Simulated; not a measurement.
Records of electronic-structure calculations.

## A low-energy model for VO2 (P4_2/mnm): bands, U and J

It takes space group P4_2/mnm (No. 136, tetragonal). The conventional cell has a = 4.530 Å, b = 4.530 Å, c = 2.869 Å, α = 90.00°, β = 90.00°, γ = 90.00°. Nearest to V lie 6 O at 1.90 to 1.95 Å. Nearest to O lie 3 V at 1.90 to 1.95 Å. Farther neighbours and most contacts between anions are not listed.

```
method              : DFT, LDA, plane waves, PAW (and 1 further level or step)
program             : unnamed code
settings of one run : cutoff 420 eV, 8×8×12 k-mesh, smearing width 0.08 eV, default PAW, coordination {"V": "other"}, magnetic state non-magnetic by constraint
cost                : 2 runs, 8.7 min in all on 8 threads of Arm Neoverse V1, shared host (the runs of this entry)
notes               : The database entry behind the starting cell differs from later determinations by our own check (a about 0.6 % short). This run has no spin polarisation, although V can carry a moment. The cell and positions come from the Crystallography Open Database and are kept as given unless a step says otherwise. The bands cross the Fermi level under this constraint, which need not be the crystal’s state: magnetic order, correlation or a lattice distortion may open a gap.
V d                 : U 3.28 eV, U′ 2.41 eV, J 0.41 eV, bare V 16.9 eV
method              : constrained RPA on non-magnetic LDA, 4×4×6 mesh, static; search for lower states off
```

For V d, screening cuts the on-site interaction from 16.93 eV to 3.28 eV (19 %), while J goes only from 0.55 eV to 0.41 eV: the monopole is screened far more than the multipoles. U − 2J differs from U′ by +0.04 eV, so the Kanamori relation holds well.

[Paths, hosts, dates, memory and timing lines, banners, echoed tables and standing remarks are left out of the program output.]

[Logs are printed without paths, hosts, clocks, repeated set-up lines and the standing remarks that a program may print on its own settings, such as how far it seeks lower states.]

[Runs of the session that timed out or met a known fault of the program may be left out.]

[Hosts, paths, dates, database ids (printed as entryN), source tags and the programs' standing remarks are cut or masked in the printed files.]
